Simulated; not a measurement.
## hypothetical Gd2BCl: parallel and opposed starts: cost of one run

PBEsol with U = 6 eV on Gd f; plane-wave spin-polarised DFT, collinear, default PAW files, relaxation of atoms and cell. The cell holds 4 atoms.

Contents of input.yaml:

```yaml
crystal:
  lattice:
    - [1.852524, 1.069555, 6.872523]
    - [-1.852524, 1.069555, 6.872523]
    - [0.0, -2.139111, 6.872523]
  atoms:
    - { symbol: Gd, position: [0.77051407, 0.77051407, 0.77051407], spin: 7.0 }
    - { symbol: Gd, position: [0.22948593, 0.22948593, 0.22948593], spin: 7.0 }
    - { symbol: B, position: [0.5, 0.5, 0.5] }
    - { symbol: Cl, position: [0.0, 0.0, 0.0] }
magnetization:
  spin_polarized: true
kpoints:
  mp_grid: { grid: [8, 8, 8] }
hamiltonian:
  xc: pbesol
  hubbard:
    sites: [{ species: Gd, l: f, u_eff: 6.0 }]
    projectors: ortho-atomic
scf:
  occupations: { method: fermi_dirac, width: 0.15 }
  lower_state_search: "off"
relax:
  adjacent_minimum: "off"
  f_tol: 0.05
  max_steps: 40
  cell: { stress_tol: 0.5 }
```

Run with:

```
$ dft run input.yaml --threads 2 --pin off --max-ram 5120MiB --backend cpu --events-out ev --progress --plain --runs-dir out
```

The cutoff in use is 420 eV. For reference, a run of the same kind (4 atoms, 189 k-points, 36 bands, 1,661 plane waves and two spins; 43 SCF cycles) took 3.3 min and 1.4 GiB on the same hardware.

**Question.** How long does this run take on 2 threads of Arm Neoverse V2, shared host, and how much memory does it need?

A cutoff of 420 eV is a sphere of radius 10.5 Å⁻¹, so a cell of 82 Å³ holds about V·G³/6π² = 1,597 plane waves. Symmetry cuts the 8×8×8 mesh from 512 to 65 points. The run has 65 k-points, 36 bands, 1,661 plane waves and two spins. Taking the work of a cycle as k-points × spins × bands × plane waves, that is 0.34 times the reference, or 69 s at the reference's 43 cycles. The run needed 57 SCF cycles over 6 ionic steps, which makes it about 91 s. One copy of the wavefunctions takes 0.12 GiB at 16 bytes a coefficient, against 0.34 GiB in the reference; grids, projectors and work arrays come on top. Measured: about 88 s, with a peak of 0.73 GiB. The estimate holds within 25 %.

[Logs and program files are shortened in this print: banners, set-up blocks, solver, clock and traceback lines can be left out without a mark of their own.]

[Logs are printed without paths, hosts, clocks, repeated set-up lines and the standing remarks that a program may print on its own settings, such as how far it seeks lower states.]

[Hosts, paths, dates, database ids (printed as entryN), source tags and the programs' standing remarks are cut or masked in the printed files.]

[Where a cell is said to come from a database of computed structures, the database is the Materials Project.]
